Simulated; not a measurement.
**The antisite Mg_Li in LiMgVO4 (Cmcm) at charge +1**

Wanted: the geometry of Mg_Li at charge +1 in LiMgVO4 (Cmcm), and the states that it brings. We take a cell of 56 host atoms with 1 Li taken out and 1 Mg put in.

Main program and level: unnamed code; plane-wave PAW DFT, PBEsol; relaxation and single points of a defect supercell at fixed charge in a uniform background.

### Step 1. Set-up

The cell holds 56 atoms: 7 Li, 9 Mg, 8 V and 32 O. Its edges and angles: a = 10.594 Å, b = 8.385 Å, c = 10.248 Å, α = 68.5°, β = 47.4°, γ = 64.1°. It derives from LiMgVO4 (space group Cmcm). Nearest the centre at fractional (0.544, 0.706, 0.294): Mg7 at 0.00 Å, O25 at 1.93 Å, O55 at 1.93 Å, O52 at 2.08 Å, O31 at 2.08 Å, V23 at 2.64 Å, O51 at 3.08 Å, O29 at 3.08 Å. The cell carries charge +1.

Known beforehand: the electronic dielectric constant, (3.63, 3.69, 3.60), and the static one, (12.15, 8.58, 7.38), from a response run on this crystal (DFPT, PBEsol) at that run's own cell.

The cell's shortest repeat is 8.4 Å.

### Step 2. Geometry, PBEsol

Random displacements of about 0.05 Å break the site symmetry at the start, so that the relaxation can reach a distorted minimum if there is one. Forces are taken at one point at (¼, ¼, ¼). The cell holds 1 electron fewer than the neutral one, with a uniform background that keeps it neutral on the whole.

The input, qp1.relax/input.yaml:

```yaml
crystal:
  lattice:
    - [0.0, 8.5717248, 6.22503206]
    - [5.61714234, 0.0, 6.22503206]
    - [5.61714234, 8.5717248, 0.0]
  atoms:
    - { symbol: Li, position: [0.4561773, 0.2938227, 0.2061773] }
    - { symbol: Li, position: [0.4561773, 0.2938227, 0.7061773] }
    - { symbol: Li, position: [0.9561773, 0.7938227, 0.2061773] }
    - { symbol: Li, position: [0.9561773, 0.7938227, 0.7061773] }
    - { symbol: Li, position: [0.0438227, 0.2061773, 0.2938227] }
    - { symbol: Li, position: [0.0438227, 0.2061773, 0.7938227] }
    - { symbol: Mg, position: [0.5438227, 0.7061773, 0.2938227] }
    - { symbol: Li, position: [0.5438227, 0.7061773, 0.7938227] }
    - { symbol: Mg, position: [0.0, 0.5, 0.0] }
    - { symbol: Mg, position: [0.0, 0.5, 0.5] }
    - { symbol: Mg, position: [0.5, 0.0, 0.0] }
    - { symbol: Mg, position: [0.5, 0.0, 0.5] }
    - { symbol: Mg, position: [0.25, 0.75, 0.25] }
    - { symbol: Mg, position: [0.25, 0.75, 0.75] }
    - { symbol: Mg, position: [0.75, 0.25, 0.25] }
    - { symbol: Mg, position: [0.75, 0.25, 0.75] }
    - { symbol: V, position: [0.30234376, 0.44765624, 0.05234376] }
    - { symbol: V, position: [0.30234376, 0.44765624, 0.55234376] }
    - { symbol: V, position: [0.80234376, 0.94765624, 0.05234376] }
    - { symbol: V, position: [0.80234376, 0.94765624, 0.55234376] }
    - { symbol: V, position: [0.19765624, 0.05234376, 0.44765624] }
    - { symbol: V, position: [0.19765624, 0.05234376, 0.94765624] }
    - { symbol: V, position: [0.69765624, 0.55234376, 0.44765624] }
    - { symbol: V, position: [0.69765624, 0.55234376, 0.94765624] }
    - { symbol: O, position: [0.35567399, 0.61446977, 0.38553023] }
    - { symbol: O, position: [0.35567399, 0.61446977, 0.88553023] }
    - { symbol: O, position: [0.85567399, 0.11446977, 0.38553023] }
    - { symbol: O, position: [0.85567399, 0.11446977, 0.88553023] }
    - { symbol: O, position: [0.25754378, 0.99245622, 0.26235582] }
    - { symbol: O, position: [0.25754378, 0.99245622, 0.76235582] }
    - { symbol: O, position: [0.75754378, 0.49245622, 0.26235582] }
    - { symbol: O, position: [0.75754378, 0.49245622, 0.76235582] }
    - { symbol: O, position: [0.24245622, 0.50754378, 0.23764418] }
    - { symbol: O, position: [0.24245622, 0.50754378, 0.73764418] }
    - { symbol: O, position: [0.74245622, 0.00754378, 0.23764418] }
    - { symbol: O, position: [0.74245622, 0.00754378, 0.73764418] }
    - { symbol: O, position: [0.36446977, 0.10567399, 0.39432601] }
    - { symbol: O, position: [0.36446977, 0.10567399, 0.89432601] }
    - { symbol: O, position: [0.86446977, 0.60567399, 0.39432601] }
    - { symbol: O, position: [0.86446977, 0.60567399, 0.89432601] }
    - { symbol: O, position: [0.14432601, 0.88553023, 0.11446977] }
    - { symbol: O, position: [0.14432601, 0.88553023, 0.61446977] }
    - { symbol: O, position: [0.64432601, 0.38553023, 0.11446977] }
    - { symbol: O, position: [0.64432601, 0.38553023, 0.61446977] }
    - { symbol: O, position: [0.48764418, 0.26235582, 0.49245622] }
    - { symbol: O, position: [0.48764418, 0.26235582, 0.99245622] }
    - { symbol: O, position: [0.98764418, 0.76235582, 0.49245622] }
    - { symbol: O, position: [0.98764418, 0.76235582, 0.99245622] }
    - { symbol: O, position: [0.01235582, 0.23764418, 0.00754378] }
    - { symbol: O, position: [0.01235582, 0.23764418, 0.50754378] }
    - { symbol: O, position: [0.51235582, 0.73764418, 0.00754378] }
    - { symbol: O, position: [0.51235582, 0.73764418, 0.50754378] }
    - { symbol: O, position: [0.13553023, 0.39432601, 0.10567399] }
    - { symbol: O, position: [0.13553023, 0.39432601, 0.60567399] }
    - { symbol: O, position: [0.63553023, 0.89432601, 0.10567399] }
    - { symbol: O, position: [0.63553023, 0.89432601, 0.60567399] }
  host:
    repeats: [1, 1, 1]
    atoms:
      - { symbol: Li, position: [0.4561773, 0.2938227, 0.2061773] }
      - { symbol: Li, position: [0.4561773, 0.2938227, 0.7061773] }
      # ... 54 more atoms of the perfect host
total_charge: 1
basis:
  ecutwfc: 420
  xc_grid: 2
hamiltonian:
  xc: pbesol
kpoints:
  mp_grid: { grid: [1, 1, 1], shift: [0.25, 0.25, 0.25] }
scf:
  occupations: { method: fixed }
  max_iter: 80
output:
  forces: true
  charged_corrections:
    epsilon: [3.63, 3.69, 3.6]
    static_epsilon: [12.15, 8.58, 7.38]
    defect_position: [0.543823, 0.706177, 0.293823]
relax:
  f_tol: 0.02
  max_steps: 80
  random_displacement: { amplitude: 0.05, seed: 9901 }
checkpoint:
  write: "../qp1.relax.run"
  compress: false
  write_wavefunctions: true
  write_every: 100000
```

Run with:

```bash
> dft run input.yaml --threads 4 --pin off --max-ram 7536MiB --backend cpu --events-out ev --progress --plain --runs-dir out
```

Numbers of over 12 decimals in the logs are rounded to 6 here.

The log of the run:

```text
[... repeated set-up lines and file paths are left out, and long positions are rounded to six places ...]
Engine: dft, aarch64-unknown-linux-gnu
Pseudopotentials: kind: paw
Pseudopotential: Li, paw, valence charge 3, recommended cutoff 420 eV (normal), Li.paw
Pseudopotential: Mg, paw, valence charge 10, recommended cutoff 420 eV (normal), Mg.paw
Pseudopotential: V, paw, valence charge 13, recommended cutoff 420 eV (normal), V.paw
Pseudopotential: O, paw, valence charge 6, recommended cutoff 420 eV (normal), O.paw
Functional definition: PBEsol
  exchange = pbesol_x
  correlation = pbesol_c
Crystal: 56 atoms, lattice volume = 599.453 Å³
Basis set: ecut = 420 eV, 11639 PW (Γ), exchange–correlation on 144×120×144 points (8 copies of the dense FFT grid, shifted against one another)
Bands: 259, of which v1, the nominal top of the filled ones, is band 203 counted from 1 (202 counted from 0)
Symmetry: 1 space group operations
k-points: 1
Non-local potential: Li, projectors of the file, l = 0: 3, l = 1: 2, l = 2: 1
Non-local potential: Mg, projectors of the file, l = 0: 3, l = 1: 2, l = 2: 1
Non-local potential: V, projectors of the file, l = 0: 3, l = 1: 2, l = 2: 3, l = 3: 1
Non-local potential: O, projectors of the file, l = 0: 2, l = 1: 2, l = 2: 1
PAW form: soft (Blöchl's): semilocal exchange-correlation on the pseudo side does not see the compensation charge
PAW frozen core: Mg, regenerated for the run's functional, and the local potential with it (the file was generated under x = pbe(κ = 0.804, μ = 0.219515), c = pbe(β = 0.066725))
PAW frozen core: V, regenerated for the run's functional, and the local potential with it (the file was generated under x = pbe(κ = 0.804, μ = 0.219515), c = pbe(β = 0.066725))
PAW frozen core: O, regenerated for the run's functional, and the local potential with it (the file was generated under x = pbe(κ = 0.804, μ = 0.219515), c = pbe(β = 0.066725))
PAW one-centre angular grid: Li, 110 points (default); XC on 64 Gauss nodes
PAW one-centre angular grid: Mg, 110 points (default); XC on 64 Gauss nodes
PAW one-centre angular grid: V, 590 points (default); XC on 64 Gauss nodes
PAW one-centre angular grid: O, 110 points (default); XC on 64 Gauss nodes
Initial density: superposition of atomic densities (neutral atoms scaled as one to the charged cell's electrons: chi_scale 0, normalization atom), corrected by the library's trained network
Initial wavefunctions: pseudopotential atomic-orbital guess
Functional: x = pbesol(κ = 0.804, μ = 0.123457), c = pbesol(β = 0.046)
SCF iter   1: F=—  HF=-59727.431534 eV  |F-HF|=—  |Δ(HF+E_count)|=         —  Δρ=1.52e-2  dr2=1.44e0  ethr=1.77e-3  ⟨swp⟩=5.0  Hψ=685  notcnv=0  defer=49
preconditioner: auto → Resta (q_TF=auto, 2.557 Å⁻¹)  ε∞=5.4  [insulator: Δε(μ)=3.078 eV  Ē_g=11.522 eV  n_scr=174 (ndim 8)  ℏωp=24.3 eV  f_vac=0.015  ε∞_Penn≈5.4]
SCF iter   2: F=—  HF=-59727.360656 eV  |F-HF|=—  |Δ(HF+E_count)|=   7.09e-2  Δρ=1.38e-2  dr2=1.27e0  ethr=3.55e-4  ⟨swp⟩=2.0  Hψ=378  notcnv=0  defer=50
SCF iter   3: F=—  HF=-59727.194145 eV  |F-HF|=—  |Δ(HF+E_count)|=   1.67e-1  Δρ=2.36e-3  dr2=3.90e-2  ethr=3.13e-4  ⟨swp⟩=2.0  Hψ=312  notcnv=0  defer=53
SCF iter   4: F=—  HF=-59727.183462 eV  |F-HF|=—  |Δ(HF+E_count)|=   1.07e-2  Δρ=9.55e-4  dr2=7.37e-3  ethr=9.60e-6  ⟨swp⟩=2.0  Hψ=355  notcnv=0  defer=54
SCF iter   5: F=—  HF=-59727.183743 eV  |F-HF|=—  |Δ(HF+E_count)|=   2.82e-4  Δρ=1.18e-3  dr2=9.75e-3  ethr=1.82e-6  ⟨swp⟩=3.0  Hψ=414  notcnv=0  defer=54
SCF iter   6: F=—  HF=-59727.182358 eV  |F-HF|=—  |Δ(HF+E_count)|=   1.39e-3  Δρ=3.35e-4  dr2=7.88e-4  ethr=1.82e-6  ⟨swp⟩=2.0  Hψ=364  notcnv=0  defer=54
SCF iter   7: F=—  HF=-59727.182242 eV  |F-HF|=—  |Δ(HF+E_count)|=   1.16e-4  Δρ=1.11e-4  dr2=8.77e-5  ethr=1.94e-7  ⟨swp⟩=2.0  Hψ=307  notcnv=0  defer=54
SCF iter   8: F=—  HF=-59727.182244 eV  |F-HF|=—  |Δ(HF+E_count)|=   2.59e-6  Δρ=1.01e-4  dr2=7.09e-5  ethr=2.16e-8  ⟨swp⟩=2.0  Hψ=306  notcnv=0  defer=54
SCF iter   9: F=—  HF=-59727.182238 eV  |F-HF|=—  |Δ(HF+E_count)|=   6.61e-6  Δρ=5.03e-5  dr2=1.91e-5  ethr=1.75e-8  ⟨swp⟩=2.0  Hψ=355  notcnv=0  defer=54
SCF iter  10: F=-59727.182235 eV  HF=-59727.182235 eV  |F-HF|=2.54e-7  |Δ(HF+E_count)|=   2.16e-6  Δρ=1.22e-5  dr2=1.25e-6  ethr=2.46e-9  ⟨swp⟩=3.0  Hψ=639  notcnv=0
SCF 1 converged in 10 iterations: F = -59727.182235 eV  dr2 = 1.25e-6
  greatest PAW one-centre occupation: 1.000 electrons in one spin orbital (limit 2), on the Mg atom at site 6 (counted from 0), in its partial waves of l = 0
relax step   1: F+E_penalty+E_count = -59727.18223514 eV  Δ(F+E_penalty+E_count) = +0.000e0 eV  max|allowed force component| = 5.138e0 eV/Å  Δτ_max = 0.0000 Å  (10 SCF iters, dr2 threshold 1.00e-5 eV, accepted)
[... the SCF cycles and remarks between the steps are left out from here to the last step ...]
relax step   2: F+E_penalty+E_count = -59728.19186824 eV  Δ(F+E_penalty+E_count) = -1.010e0 eV  max|allowed force component| = 2.218e0 eV/Å  Δτ_max = 0.0649 Å  (7 SCF iters, dr2 threshold 1.00e-4 eV, accepted)
relax step   3: F+E_penalty+E_count = -59728.57231598 eV  Δ(F+E_penalty+E_count) = -3.804e-1 eV  max|allowed force component| = 2.250e-1 eV/Å  Δτ_max = 0.0690 Å  (8 SCF iters, dr2 threshold 1.00e-4 eV, accepted)
relax step   4: F+E_penalty+E_count = -59728.59620625 eV  Δ(F+E_penalty+E_count) = -2.389e-2 eV  max|allowed force component| = 1.061e-1 eV/Å  Δτ_max = 0.0387 Å  (9 SCF iters, dr2 threshold 3.16e-6 eV, accepted)
relax step   5: F+E_penalty+E_count = -59728.60403984 eV  Δ(F+E_penalty+E_count) = -7.834e-3 eV  max|allowed force component| = 1.805e-2 eV/Å  Δτ_max = 0.0183 Å  (8 SCF iters, dr2 threshold 7.04e-7 eV, accepted)
iter 1 solved again at ethr=1.60e-10 eV; its pass at ethr=3.10e-3 eV (dr2=6.50e-7 eV) is discarded
SCF iter   1: F=—  HF=-59728.604025 eV  |F-HF|=—  |Δ(HF+E_count)|=         —  Δρ=8.87e-6  dr2=6.52e-7  ethr=1.60e-10  ⟨swp⟩=1.0  Hψ=607  notcnv=0  defer=49
SCF iter   2: F=—  HF=-59728.604040 eV  |F-HF|=—  |Δ(HF+E_count)|=   1.52e-5  Δρ=5.28e-6  dr2=2.84e-7  ethr=1.60e-10  ⟨swp⟩=2.0  Hψ=412  notcnv=0  defer=49
SCF iter   3: F=—  HF=-59728.604040 eV  |F-HF|=—  |Δ(HF+E_count)|=   1.72e-8  Δρ=3.91e-6  dr2=1.73e-7  ethr=6.99e-11  ⟨swp⟩=2.0  Hψ=306  notcnv=0  defer=49
SCF iter   4: F=—  HF=-59728.604040 eV  |F-HF|=—  |Δ(HF+E_count)|=   3.07e-8  Δρ=5.84e-6  dr2=2.35e-7  ethr=4.26e-11  ⟨swp⟩=2.0  Hψ=360  notcnv=0  defer=49
SCF iter   5: F=-59728.604040 eV  HF=-59728.604040 eV  |F-HF|=6.04e-10  |Δ(HF+E_count)|=   3.44e-8  Δρ=8.58e-7  dr2=2.92e-9  ethr=2.46e-11  ⟨swp⟩=2.0  Hψ=693  notcnv=0
SCF 6 converged in 5 iterations: F = -59728.604040 eV  dr2 = 2.92e-9
relax step   6: F+E_penalty+E_count = -59728.60404012 eV  Δ(F+E_penalty+E_count) = -2.759e-7 eV  max|allowed force component| = 1.807e-2 eV/Å  Δτ_max = 0.0000 Å  (5 SCF iters, accepted)
NSCF: frozen V_eff on 1 k-points
the band table was solved once a step of the walk had ended and its energy, with any forces and stress, was formed, with the checks that follow a solve (1065 applications of the Hamiltonian). They found nothing against the state; [...]
SCF converged after 5 iterations
Free energy (F): -59728.604040 eV
Harris-Foulkes:  -59728.604040 eV  (|F-HF|=6.04e-10)
Internal energy: -59728.604040 eV  (E = F + TS)
E sigma→0 (E₀):  -59728.604040 eV
Fermi energy:    5.383509 eV
--- Per-component energies (eV) ---
  E_band       = -6026.489943
  E_kinetic    = 9138.283624
  E_local      = -37357.543339  (includes V_loc(G=0)·N_el)
  E_nonlocal   = 1778.925118
  E_hartree    = 14082.032820
  E_xc         = -3702.637913
  E_vxc        = -4745.323099  (∫ρ·V_xc dr)
  E_paw        = -16210.542957  (= ΣΔE_a)
  E_vpaw       = -3004.980183  (= ΣTr[D̂ρ^β])
  E_aug_tail   = 0.081132  (compensation charges beyond the density's cutoff)
  E_ewald      = -27460.058933
  E_core_change = 2.856406  (= ΣΔE_core)
  E_smearing   = -0.000000  (= −TS)
  E_closure    = 0.000000  (closes the sum)
  E_deformation_potential = 15.810043  (in the stress; not in F)
  Σ components = -59728.604040   (vs F -59728.604040, Δ=0.00e0)
--- Forces (eV/Å), atoms counted from 1 ---
  atom   1  Li     0.00188706    -0.00394162    -0.00233607
  atom   2  Li    -0.00251780     0.01314094     0.00346713
  [... 4 atoms left out ...]
  atom   7  Mg     0.00159352    -0.01310969    -0.00411120
  [... 10 atoms left out ...]
  atom  18  V     -0.00185981     0.00279904     0.01103754
  atom  19  V      0.00290754     0.00482653    -0.00271557
  [... 3 atoms left out ...]
  atom  23  V      0.00449466     0.01419132     0.00048145
  [... 1 atom left out ...]
  atom  25  O      0.00144025     0.00131370    -0.00976229
  [... 3 atoms left out ...]
  atom  29  O      0.00695364     0.00905788     0.00007910
  [... 1 atom left out ...]
  atom  31  O     -0.01530084    -0.00420773     0.00084632
  [... 19 atoms left out ...]
  atom  51  O     -0.01009116     0.01208367     0.00049911
  atom  52  O      0.00386729    -0.00132019    -0.00053798
  [... 2 atoms left out ...]
  atom  55  O      0.00133228    -0.00070509     0.00841466
  [... 1 atom left out ...]
  max |Σ_I F_I| component: 5.91e-6 eV/Å
--- Charged-cell corrections in eV (Makov–Payne, q = +1.000 e, ε = [12.150, 8.580, 7.380]) ---
  F (periodic)     = -59728.604040  (uncorrected; the corrections below are reported, never added to it)
  E_corr1          = +0.266744  (monopole, q²α_M/2ε̄L, of the cell on which ε is isotropic)
  F Makov-Payne    = -59728.337296  (F + E_corr1; no measured alignment; for a localised charge, not one spread in a band: unchecked)
  no potential alignment in this run, which stands beside a crystal: run the host's input off dft write-host-input, and read the two finished runs by dft place-levels (neither reads a slab, a wire or a sheet, whose cell leaves a vacuum)
--- Band table (eV) ---
  k-point 0: bands = ["-67.2091", "-66.4617", "-66.4601", "-66.4582", [... 251 left out ...] "15.2536", "15.3783", "15.6002", "15.7713"]
--- Relaxed structure (6 steps of the walk, 6 accepted, 0 SCFs on fresh bases) ---
  F+E_penalty+E_count = -59728.60404012 eV   max|allowed force component| = 1.807e-2 eV/Å
  atoms:
    - { symbol: Li, position: [0.456095, 0.293724, 0.204977] }
    - { symbol: Li, position: [0.456106, 0.292636, 0.706866] }
    [... 4 atoms left out ...]
    - { symbol: Mg, position: [0.538028, 0.711376, 0.289590] }
    [... 10 atoms left out ...]
    - { symbol: V, position: [0.299388, 0.443665, 0.555693] }
    - { symbol: V, position: [0.805753, 0.950067, 0.049337] }
    [... 3 atoms left out ...]
    - { symbol: V, position: [0.698334, 0.551135, 0.448685] }
    [... 1 atom left out ...]
    - { symbol: O, position: [0.351159, 0.613074, 0.386338] }
    [... 3 atoms left out ...]
    - { symbol: O, position: [0.262561, 0.986956, 0.263384] }
    [... 1 atom left out ...]
    - { symbol: O, position: [0.750568, 0.498792, 0.261932] }
    [... 19 atoms left out ...]
    - { symbol: O, position: [0.513242, 0.736392, 0.012578] }
    - { symbol: O, position: [0.511527, 0.738151, 0.501457] }
    [... 2 atoms left out ...]
    - { symbol: O, position: [0.636335, 0.898236, 0.101269] }
    [... 1 atom left out ...]
```

The job ended after 52 s (4 threads of Arm Neoverse V1, shared host; peak memory 1.3 GiB).

Step by step:

| step | energy less that of the first step (eV) | largest force component (eV/Å) |
| --- | --- | --- |
| 1 | 0.0000 | 5.1381 |
| 2 | -1.0096 | 2.2176 |
| 3 | -1.3901 | 0.2250 |
| 4 | -1.4140 | 0.1061 |
| 5 | -1.4218 | 0.0180 |
| 6 | -1.4218 | 0.0181 |

The atoms that moved most (Å, from the sites as typed, ahead of the random displacement, the mean shift of all atoms taken out):

| atom | dx | dy | dz | length |
| --- | --- | --- | --- | --- |
| Mg7 | 0.008 | -0.079 | -0.001 | 0.079 |
| O31 | 0.036 | -0.056 | -0.001 | 0.067 |
| O29 | -0.023 | 0.059 | 0.000 | 0.063 |
| O51 | 0.024 | 0.058 | 0.001 | 0.063 |
| O52 | -0.029 | -0.052 | 0.001 | 0.060 |
| Li8 | 0.047 | 0.009 | -0.002 | 0.047 |
| O25 | -0.001 | -0.025 | -0.034 | 0.042 |
| V18 | -0.001 | 0.011 | -0.040 | 0.042 |

The largest force component ends at 0.0181 eV/Å, within the tolerance of 0.02 eV/Å. The energy fell by 1.42 eV, counted from the randomly displaced start.

Neighbours of Mg7 at the end:

| atom | distance (Å) |
| --- | --- |
| O55 | 1.936 |
| O25 | 1.936 |
| O52 | 2.079 |
| O31 | 2.081 |
| V23 | 2.738 |
| O29 | 2.941 |
| O51 | 2.949 |
| O42 | 3.156 |
| O37 | 3.158 |
| V18 | 3.161 |
| V19 | 3.161 |
| O43 | 3.174 |
| O40 | 3.176 |

(Part 1 of 2 ends here.)

[Logs are printed without paths, hosts, clocks, repeated set-up lines and the standing remarks that a program may print on its own settings, such as how far it seeks lower states.]

[Hosts, paths, dates, database ids (printed as entryN), source tags and the programs' standing remarks are cut or masked in the printed files.]

[A defect's name tells the site on which it was built; relaxed atoms can leave that site.]

[For some hosts the program warned that the k-mesh of the response run may be too coarse for force constants and the static dielectric constant; such warnings are not shown here.]
